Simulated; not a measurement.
Computed results, one entry a study.

## Quasi-harmonic thermodynamics of AgCl (Chlorargyrite, Fm-3m)

It takes space group Fm-3m (No. 225, cubic). Conventional cell: a = 5.354 Å, b = 5.354 Å, c = 5.354 Å, α = 90.00°, β = 90.00°, γ = 90.00°. Nearest to Ag lie 6 Cl at 2.68 Å. Nearest to Cl lie 6 Ag at 2.68 Å. Farther neighbours and most contacts between anions are not listed.

```
Ag Cl
1.0
     0.00000    2.67707    2.67707
     2.67707    0.00000    2.67707
     2.67707    2.67707    0.00000
Ag Cl
1 1
Direct
  0.00000 0.00000 0.00000
  0.50000 0.50000 0.50000
```

| Property | Result |
| --- | --- |
| method | DFT LDA, scalar-relativistic, plane waves, PAW |
| program | unnamed code |
| settings of one run | cutoff 487.2 eV, 12×12×12 k-mesh, fixed occupations, highest temperature 500 K, menu sort converge, 4×4×4 q-mesh |
| cost | 7 runs, 47 min in all on 4 threads of Arm Neoverse V2, shared host (the runs of this entry) |
| notes | The database entry behind the starting cell differs from later determinations by our own check (an axis about 1.4 % short against later determinations). The program’s warnings: thermal expansion settings. Between 298.15 and 425 K the bulk modulus falls by 63 % and the Grüneisen parameter grows; in this range the quasi-harmonic approximation, which lacks anharmonicity at fixed volume, tends to overshoot. |
| settings of these figures | LDA, 487.2 eV, k 12×12×12, q 4×4×4 |
| volume expansion coefficient at 298 K | 119.9 1e-6/K |
| C_P at 298 K | 26.64 J/mol-atom/K |
| entropy at 298 K | 47.46 J/mol-atom/K |
| isothermal bulk modulus at 298 K | 45.48 GPa |
| Grüneisen parameter at 298 K | 2.659 |
| volume at 298 K | 19.7 Å³/atom |
| principal linear expansion coefficients at 298 K | 39.97, 39.97, 39.97 1e-6/K |

Near room temperature AgCl (Chlorargyrite) expands by 120 × 10⁻⁶/K in volume by LDA, with C_P = 26.6 J/(mol K) per mole of atoms and B_T = 45.5 GPa. At some temperatures (first at 325 K) the program's own estimate of the fit error is large against the linear coefficients, so those rows are unreliable.

[Logs are printed without paths, hosts, clocks, repeated set-up lines and the standing remarks that a program may print on its own settings, such as how far it seeks lower states.]

[Hosts, paths, dates, database ids (printed as entryN), source tags and the programs' standing remarks are cut or masked in the printed files.]

[A step with changed settings may run another functional than the one named; its input shows which.]
